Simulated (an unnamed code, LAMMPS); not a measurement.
# A ladder of settings on liquid (Na,Li,Rb)(Br,I) at 900 K (66 atoms)

One fixed geometry of liquid (Na,Li,Rb)(Br,I) at 900 K (66 atoms) is solved on a ladder of settings. A setting counts as converged where the r.m.s. difference of forces stays under 1 % of the r.m.s. force.

Program: the unnamed code. Level of theory: Kohn-Sham DFT, PBE, PAW (set soft_2, large core), plane waves. Results are calculated unless marked as measured.

## (1) The starting structure

The cell holds 66 atoms: 7 Na, 11 Li, 15 Rb, 22 Br and 11 I. Its edges and angles: a = 14.025 Å, b = 14.025 Å, c = 14.025 Å, α = 90.0°, β = 90.0°, γ = 90.0°. 66 atoms (7 Na, 11 Li, 15 Rb, 22 Br, 11 I) placed at random at 2.81 g/cm³, melted at 1800 K for 10 ps at fixed volume with the Lennard-Jones and Coulomb ion parameters for SPC/E (Joung and Cheatham, J. Phys. Chem. B 112, 9020 (2008)), full charges. Snapshot at the end of a hold of 20 ps at 900 K and fixed volume.

Before any run, some limits are plain. The network of bonds at the start is that of the classical potential that made the cell, and needn't be the one that DFT or experiment would give. The ion parameters were fitted for water, not for melts, so the starting structure of this cell may lie well off the real melt's. Only the Γ point is sampled, in a cell whose shortest periodic width is 14 Å. Spin–orbit coupling is left out, which matters for the levels of the heavy elements.

## (2) Making the structure

A classical potential makes the cell.

This step: classical MD, Lennard-Jones and Coulomb ion parameters for SPC/E (Joung and Cheatham, J. Phys. Chem. B 112, 9020 (2008)), full charges (LAMMPS 22 Jul 2025 - Update 4).

The input, in.lmp:

```
# melt-quench of Na7Li11Rb15Br22I11
units metal
atom_style charge
boundary p p p
region box block 0 14.0248 0 14.0248 0 14.0248
create_box 5 box
mass 1 22.9898   # Na
mass 2 6.9400   # Li
mass 3 85.4678   # Rb
mass 4 79.9040   # Br
mass 5 126.9045   # I
create_atoms 1 random 7 640532 NULL overlap 2.2 maxtry 2000
create_atoms 2 random 11 640539 NULL overlap 2.2 maxtry 2000
create_atoms 3 random 15 640546 NULL overlap 2.2 maxtry 2000
create_atoms 4 random 22 640553 NULL overlap 2.2 maxtry 2000
create_atoms 5 random 11 640560 NULL overlap 2.2 maxtry 2000
pair_style lj/cut/coul/long 9.0
pair_modify mix arithmetic tail yes
pair_coeff 1 1 0.015292 2.1595   # Na
pair_coeff 2 2 0.014602 1.4094   # Li
pair_coeff 3 3 0.019302 3.0950   # Rb
pair_coeff 4 4 0.001169 4.9017   # Br
pair_coeff 5 5 0.001855 5.2011   # I
set type 1 charge 1
set type 2 charge 1
set type 3 charge 1
set type 4 charge -1
set type 5 charge -1
kspace_style pppm 1.0e-4
neigh_modify delay 0 every 1 check yes
thermo_style custom step time temp pe press density
thermo_modify norm yes
timestep 0.002
thermo 100
# [... 18 lines left out ...]
compute msd all msd com yes
thermo 2500
fix md all nvt temp 900 900 0.2
run 10000 post no
print "== T900: mean square displacement over the hold $(c_msd[4]:%.2f) A^2"
unfix md
uncompute msd
write_dump all custom T900.dump id type xs ys zs modify sort id
```

Launch:

```bash
> lmp -in in.lmp -log none -nocite
```

Numbers of over 12 decimals in the logs are rounded to 6 here.

What it wrote:

```text
LAMMPS (22 Jul 2025 - Update 4)
Created orthogonal box = (0 0 0) to (14.0248 14.0248 14.0248)
Created 7 atoms
Created 11 atoms
Created 15 atoms
Created 22 atoms
Created 11 atoms
PPPM initialization ...
  G vector (1/distance) = 0.31295574
  grid = 10 10 10
  estimated relative force accuracy = 5.2292656e-05
   Step          Time           Temp          PotEng         Press         Density
         0   0              0              9.9100068      1731449.3      2.8129774
       100   0.2            0             -3.6409505     -4794.4408      2.8129774
       111   0.222          0             -3.6472515     -4225.0273      2.8129774
Loop on 1 MPI rank(s) for 111 steps with 66 atoms
Minimization stats:
  Stopping criterion = energy tolerance
  Energy initial, next-to-last, final =
      9.91000681207388  -3.64689346767012  -3.64725145988401
  Force two-norm initial, final = 1366.9134 0.4128002
  Iterations, force evaluations = 111 135
   Step          Time           Temp          PotEng         Press         Density
         0   0              1800          -3.6472515      1630.6828      2.8129774
       500   1              1528.0297     -3.4464565      12895.738      2.8129774
      1000   2              1514.6578     -3.4549908      16491.118      2.8129774
Loop on 1 MPI rank(s) for 1000 steps with 66 atoms
   Step          Time           Temp          PotEng         Press         Density
      1000   2              1514.6578     -3.4549908      16491.118      2.8129774
      1666   3.332          1882          -3.4188928      9747.7713      2.8129774
      2499   4.998          1457.8314     -3.4265214      11065.948      2.8129774
      3332   6.664          2109.6879     -3.4322833      14260.109      2.8129774
      4165   8.33           1431.9024     -3.419892       12744.492      2.8129774
      4998   9.996          1828.2312     -3.405955       11643.84       2.8129774
[... 2 lines left out ...]
Loop on 1 MPI rank(s) for 5000 steps with 66 atoms
   Step          Time           Temp          PotEng         Press         Density
[... 5 lines left out ...]
Loop on 1 MPI rank(s) for 2500 steps with 66 atoms
   Step          Time           Temp          PotEng         Press         Density
[... 2 lines left out ...]
     12500   25             966.20391     -3.5055488     -459.12861      2.8129774
     15000   30             865.98191     -3.5196008      969.6169       2.8129774
     17500   35             913.09065     -3.5146128      7553.0327      2.8129774
     18500   37             999.56558     -3.5233026      7228.3953      2.8129774
Loop on 1 MPI rank(s) for 10000 steps with 66 atoms
== T900: mean square displacement over the hold 18.94 A^2
```

## (3) Plane-wave single point

This run is the reference for what follows, at a cutoff of 420 eV.

The input, input.yaml:

```yaml
crystal:
  lattice:
    - [14.0248, 0.0, 0.0]
    - [0.0, 14.0248, 0.0]
    - [0.0, 0.0, 14.0248]
  atoms:
    - { symbol: Na, position: [0.00528, 0.37837, 0.52966] }
    - { symbol: Na, position: [0.60908, 0.42992, 0.41437] }
    - { symbol: Na, position: [0.70218, 0.85664, 0.05998] }
    - { symbol: Na, position: [0.12608, 0.89571, 0.81553] }
    - { symbol: Na, position: [0.61543, 0.48956, 0.10971] }
    - { symbol: Na, position: [0.90138, 0.01219, 0.83975] }
    - { symbol: Na, position: [0.72052, 0.3465, 0.72766] }
    - { symbol: Li, position: [0.08624, 0.10599, 0.28438] }
    - { symbol: Li, position: [0.59657, 0.04024, 0.87083] }
    - { symbol: Li, position: [0.54572, 0.61774, 0.6733] }
    - { symbol: Li, position: [0.67938, 0.69401, 0.86845] }
    - { symbol: Li, position: [0.84258, 0.54917, 0.14084] }
    - { symbol: Li, position: [0.26228, 0.04241, 0.00929] }
    - { symbol: Li, position: [0.60562, 0.7385, 0.39219] }
    - { symbol: Li, position: [0.85324, 0.26223, 0.30703] }
    - { symbol: Li, position: [0.08092, 0.01869, 0.5315] }
    - { symbol: Li, position: [0.41674, 0.49268, 0.24607] }
    - { symbol: Li, position: [0.1034, 0.20875, 0.71894] }
    - { symbol: Rb, position: [0.116, 0.82066, 0.133] }
    - { symbol: Rb, position: [0.4246, 0.20724, 0.5204] }
    - { symbol: Rb, position: [0.37972, 0.94847, 0.35653] }
    - { symbol: Rb, position: [0.94192, 0.56698, 0.77745] }
    - { symbol: Rb, position: [0.22796, 0.58287, 0.95144] }
    - { symbol: Rb, position: [0.97257, 0.71785, 0.52175] }
    - { symbol: Rb, position: [0.46035, 0.70918, 0.07755] }
    - { symbol: Rb, position: [0.43135, 0.37467, 0.84277] }
    - { symbol: Rb, position: [0.41402, 0.92595, 0.76389] }
    - { symbol: Rb, position: [0.28897, 0.63222, 0.61776] }
    - { symbol: Rb, position: [0.16839, 0.39864, 0.27714] }
    - { symbol: Rb, position: [0.76132, 0.99842, 0.2889] }
    - { symbol: Rb, position: [0.87642, 0.28179, 0.02531] }
    - { symbol: Rb, position: [0.48732, 0.18526, 0.13535] }
    - { symbol: Rb, position: [0.73846, 0.9669, 0.55672] }
    - { symbol: Br, position: [0.77627, 0.41178, 0.22639] }
    - { symbol: Br, position: [0.59886, 0.85914, 0.88983] }
    - { symbol: Br, position: [0.56686, 0.58011, 0.29285] }
    - { symbol: Br, position: [0.57529, 0.10112, 0.39109] }
    - { symbol: Br, position: [0.11282, 0.54116, 0.46159] }
    - { symbol: Br, position: [0.14467, 0.69288, 0.75734] }
    - { symbol: Br, position: [0.72062, 0.64907, 0.05307] }
    - { symbol: Br, position: [0.97833, 0.95935, 0.65909] }
    - { symbol: Br, position: [0.6912, 0.41948, 0.91128] }
    - { symbol: Br, position: [0.5569, 0.43395, 0.63189] }
    - { symbol: Br, position: [0.40223, 0.33497, 0.33878] }
    - { symbol: Br, position: [0.24781, 0.35664, 0.66258] }
    - { symbol: Br, position: [0.55296, 0.86595, 0.24014] }
    - { symbol: Br, position: [0.26143, 0.86518, 0.95378] }
    - { symbol: Br, position: [0.42984, 0.44283, 0.07088] }
    - { symbol: Br, position: [0.72528, 0.13542, 0.72743] }
    - { symbol: Br, position: [0.9325, 0.12703, 0.19751] }
    - { symbol: Br, position: [0.97534, 0.50001, 0.06029] }
    - { symbol: Br, position: [0.79786, 0.28052, 0.47] }
    - { symbol: Br, position: [0.43317, 0.11135, 0.90984] }
    - { symbol: Br, position: [0.76759, 0.78235, 0.41666] }
    - { symbol: Br, position: [0.04588, 0.2289, 0.41548] }
    - { symbol: I, position: [0.96647, 0.33428, 0.74359] }
    - { symbol: I, position: [0.44964, 0.60781, 0.83635] }
    - { symbol: I, position: [0.75676, 0.66116, 0.69185] }
    - { symbol: I, position: [0.69504, 0.09127, 0.0253] }
    - { symbol: I, position: [0.50185, 0.75978, 0.55741] }
    - { symbol: I, position: [0.10556, 0.11484, 0.8769] }
    - { symbol: I, position: [0.25759, 0.64516, 0.21239] }
    - { symbol: I, position: [0.05205, 0.91613, 0.37036] }
    - { symbol: I, position: [0.25476, 0.02742, 0.59561] }
    - { symbol: I, position: [0.24218, 0.06636, 0.20388] }
    - { symbol: I, position: [0.91233, 0.87232, 0.99548] }
kpoints:
  mp_grid: { grid: [1, 1, 1] }
hamiltonian:
  xc: pbe
  pseudopotentials: { kind: paw, core: large }
scf:
  occupations: { method: fixed }
output:
  forces: true
  stress: true
  populations: true
  dos:
    method: { smearing: { sigma: 0.1 } }
    de: 0.1
    projected: { site_lists: { Br: [Br], I: [I], Li: [Li], Na: [Na], Rb: [Rb] } }
  eigenvalues: true
  write_density: true
  write_potential: true
  volumetric_format: npy
  elf: true
```

Launch:

```bash
> dft run input.yaml --threads 8 --pin off --max-ram 15872MiB --backend cpu --events-out ev --progress --plain --runs-dir out
```

What it wrote:

```text
Engine: dft, x86_64-unknown-linux-gnu
Pseudopotentials: kind: paw
Pseudopotential: Na, paw, valence charge 9, recommended cutoff 420 eV (normal), Na.paw
Pseudopotential: Li, paw, valence charge 3, recommended cutoff 420 eV (normal), Li.paw
Pseudopotential: Rb, paw, valence charge 9, recommended cutoff 420 eV (normal), Rb.paw
Pseudopotential: Br, paw, valence charge 7, recommended cutoff 420 eV (normal), Br.paw
Pseudopotential: I, paw, valence charge 7, recommended cutoff 420 eV (normal), I.paw#standard-large-core
Functional definition: PBE
  parameter kappa = 0.804
  parameter beta = 0.066725
  exchange = pbe_x(kappa = kappa, mu = beta*pi^2/3)
  correlation = pbe_c(beta = beta)
Crystal: 66 atoms, lattice volume = 2758.608 Å³
Basis set: ecut = 420 eV, 54171 PW (Γ), exchange–correlation on 192×192×192 points (8 copies of the dense FFT grid, shifted against one another)
Bands: 297, of which v1, the nominal top of the filled ones, is band 231 counted from 1 (230 counted from 0)
Symmetry: 1 space group operations
Space group: P1 (ITA 1), of the structure as read, at distance tolerance 1.4e-4 Å
k-points: 1
Non-local potential: Na, projectors of the file, l = 0: 3, l = 1: 2, l = 2: 1
Non-local potential: Li, projectors of the file, l = 0: 3, l = 1: 2, l = 2: 1
Non-local potential: Rb, projectors of the file, l = 0: 3, l = 1: 2, l = 2: 2
Non-local potential: Br, projectors of the file, l = 0: 2, l = 1: 2, l = 2: 2
Non-local potential: I, projectors of the file, l = 0: 2, l = 1: 2, l = 2: 2, l = 3: 1
PAW form: soft (Blöchl's): semilocal exchange-correlation on the pseudo side does not see the compensation charge
PAW one-centre angular grid: Na, 110 points (default); XC on 64 Gauss nodes
PAW one-centre angular grid: Li, 110 points (default); XC on 64 Gauss nodes
PAW one-centre angular grid: Rb, 110 points (default); XC on 64 Gauss nodes
PAW one-centre angular grid: Br, 110 points (default); XC on 64 Gauss nodes
PAW one-centre angular grid: I, 194 points (default); XC on 64 Gauss nodes
Initial density: superposition of atomic densities (chi_scale 0.1, normalization cell, long waves kept (reshape's long-wave potential 0.41 eV rms))
Initial wavefunctions: pseudopotential atomic-orbital guess
Functional: x = pbe(κ = 0.804, μ = 0.219515), c = pbe(β = 0.066725)
SCF iter   1: F=—  HF=-179853.679987 eV  |F-HF|=—  |Δ(HF+E_count)|=         —  Δρ=3.02e-2  dr2=4.28e1  ethr=3.10e-3  ⟨swp⟩=6.0  Hψ=960  notcnv=0  defer=64
preconditioner: auto → Resta (q_TF=auto, 2.026 Å⁻¹)  ε∞=3.7  [insulator: Δε(μ)=1.172 eV  Ē_g=6.044 eV  n_scr=388 (ndim 8)  ℏωp=9.9 eV  f_vac=0.043  ε∞_Penn≈3.7]
SCF iter   2: F=—  HF=-179839.223248 eV  |F-HF|=—  |Δ(HF+E_count)|=    1.45e1  Δρ=1.19e-2  dr2=9.83e0  ethr=3.10e-3  ⟨swp⟩=3.0  Hψ=585  notcnv=0  defer=62
SCF iter   3: F=—  HF=-179835.578427 eV  |F-HF|=—  |Δ(HF+E_count)|=    3.64e0  Δρ=3.71e-3  dr2=1.00e0  ethr=2.13e-3  ⟨swp⟩=3.0  Hψ=461  notcnv=0  defer=64
SCF iter   4: F=—  HF=-179835.567533 eV  |F-HF|=—  |Δ(HF+E_count)|=   1.09e-2  Δρ=1.25e-3  dr2=8.14e-2  ethr=2.17e-4  ⟨swp⟩=4.0  Hψ=555  notcnv=0  defer=64
SCF iter   5: F=—  HF=-179835.615602 eV  |F-HF|=—  |Δ(HF+E_count)|=   4.81e-2  Δρ=3.37e-4  dr2=7.96e-3  ethr=1.76e-5  ⟨swp⟩=4.0  Hψ=475  notcnv=0  defer=64
SCF iter   6: F=—  HF=-179835.627862 eV  |F-HF|=—  |Δ(HF+E_count)|=   1.23e-2  Δρ=1.49e-4  dr2=8.02e-4  ethr=1.72e-6  ⟨swp⟩=4.0  Hψ=474  notcnv=0  defer=64
SCF iter   7: F=—  HF=-179835.628338 eV  |F-HF|=—  |Δ(HF+E_count)|=   4.76e-4  Δρ=4.30e-5  dr2=1.04e-4  ethr=1.74e-7  ⟨swp⟩=2.0  Hψ=471  notcnv=0  defer=64
SCF iter   8: F=—  HF=-179835.628478 eV  |F-HF|=—  |Δ(HF+E_count)|=   1.40e-4  Δρ=1.06e-5  dr2=8.20e-6  ethr=2.25e-8  ⟨swp⟩=2.0  Hψ=471  notcnv=0  defer=64
SCF iter   9: F=—  HF=-179835.630454 eV  |F-HF|=—  |Δ(HF+E_count)|=   1.98e-3  Δρ=3.70e-6  dr2=8.90e-7  ethr=1.78e-9  ⟨swp⟩=2.0  Hψ=530  notcnv=0  defer=64
SCF iter  10: F=-179835.630454 eV  HF=-179835.630454 eV  |F-HF|=3.09e-8  |Δ(HF+E_count)|=   7.03e-7  Δρ=1.36e-6  dr2=8.86e-8  ethr=2.16e-11  ⟨swp⟩=30.0  Hψ=3657  notcnv=0
SCF 1 converged in 10 iterations: F = -179835.630454 eV  dr2 = 8.86e-8
  greatest PAW one-centre occupation: 1.000 electrons in one spin orbital (limit 2), on the Li atom at site 11 (counted from 0), in its partial waves of l = 0
WARN: The input density's exchange-correlation potential varies sharply where the density is thin. Do not read a vacuum level from v_tot or v_xc, or from such a field of the output density. On a cell that repeats whose density bears no net charge and no dipole along the vacuum's axis use v_es (v_loc + v_h of the components); [...]
SCF converged after 10 iterations
Free energy (F): -179835.630454 eV
Harris-Foulkes:  -179835.630454 eV  (|F-HF|=3.09e-8)
Internal energy: -179835.630454 eV  (E = F + TS)
E sigma→0 (E₀):  -179835.630454 eV
Fermi energy:    0.773571 eV
--- Per-component energies (eV) ---
  E_band       = -5058.057615
  E_kinetic    = 7916.498605
  E_local      = -32021.936563  (includes V_loc(G=0)·N_el)
  E_nonlocal   = 5503.063922
  E_hartree    = 10382.393851
  E_xc         = -12918.017350
  E_vxc        = -6033.831603  (∫ρ·V_xc dr)
  E_paw        = -140377.153711  (= ΣΔE_a)
  E_vpaw       = -1186.642489  (= ΣTr[D̂ρ^β])
  E_aug_tail   = 0.000369  (compensation charges beyond the density's cutoff)
  E_ewald      = -18320.479577
  E_smearing   = -0.000000  (= −TS)
  E_closure    = 0.000000  (closes the sum)
  Σ components = -179835.630454   (vs F -179835.630454, Δ=0.00e0)
--- Forces (eV/Å), atoms counted from 1 ---
  atom   1  Na    -0.04983997     0.05150493     0.10670314
  atom   2  Na     0.21650229    -0.38140513     0.24759072
  atom   3  Na     0.04665510     0.15770625     0.15725747
  atom   4  Na    -0.31879161     0.00267740    -0.27940211
  atom   5  Na     0.43260233    -0.26755995    -0.17681445
  atom   6  Na    -0.28999743     0.37707230    -0.13390711
  atom   7  Na     0.08261747    -0.20692647    -0.11850218
  atom   8  Li    -0.77065523     0.07170274     0.44063053
  atom   9  Li     0.37177472     0.37034888     0.12020645
  atom  10  Li     0.50108109    -0.42543277    -0.07563956
  atom  11  Li     0.00242735    -0.10309835     0.11902502
  atom  12  Li    -0.27364319     0.06042880     0.03378643
  atom  13  Li     0.02888306    -0.03540519    -0.39463698
  atom  14  Li    -0.12572583     0.00452263    -0.38951630
[...]
atom  65  I      0.41903307     0.23284683    -0.81045749
  atom  66  I      0.12161997    -0.20792110    -0.06921445
  max |Σ_I F_I| component: 4.06e-5 eV/Å
--- Stress (GPa, compression-positive) ---
        0.411061      -0.065251       0.007630
       -0.065251       0.057938       0.115346
        0.007630       0.115346       0.215044
  P = ⅓ Tr σ = 0.2280 GPa (2.280 kbar)
--- Band table (eV) ---
  k-point 0: bands = ["-50.4286", "-50.3923", "-50.2326", "-50.2066", [... 281 levels ...], "7.0533", "7.0880", "7.1035", "7.1309", "7.1767", "7.2159", "7.2260", "7.2757", "7.2816", "7.3112", "7.3330", "7.3643"]
--- Löwdin populations: 66 sites ---
  site symbol       q [e]
     0     Na      8.3319
     1     Na      8.2899
     2     Na      8.3456
[...]
65      I      7.6372
  spilling = 0.004123 (of n_electrons = 462.000000)
```

The job ended after 21 s (8 threads of Intel Xeon Platinum 8175M at 2.50GHz (Skylake/Cascade Lake), shared host; peak memory 2.9 GiB).

The program notes that potentials were chosen by core size and the exchange-correlation potential is rough where the density is thin.

The run gave:

```yaml
free_energy: -179835.6305 eV
free_energy_per_atom: -2724.7823 eV/atom
scf_cycles: 10
pressure: 0.228 GPa
r_m_s_force_component: 0.2896 eV/Å
longest_force: 1.092 eV/Å
fermi_energy: 0.7736 eV
spacing_of_highest_filled_and_lowest_empty_level: 3.056 eV
spilling_of_the_projection: 0.004123
```

The r.m.s. force component of 0.29 eV/Å and the pressure of 0.23 GPa set the scale for the differences below.

(Part 1 of 3 ends here.)

[Logs are printed without paths, hosts, clocks, repeated set-up lines and the standing remarks that a program may print on its own settings, such as how far it seeks lower states.]

[Hosts, paths, dates, database ids (printed as entryN), source tags and the programs' standing remarks are cut or masked in the printed files.]
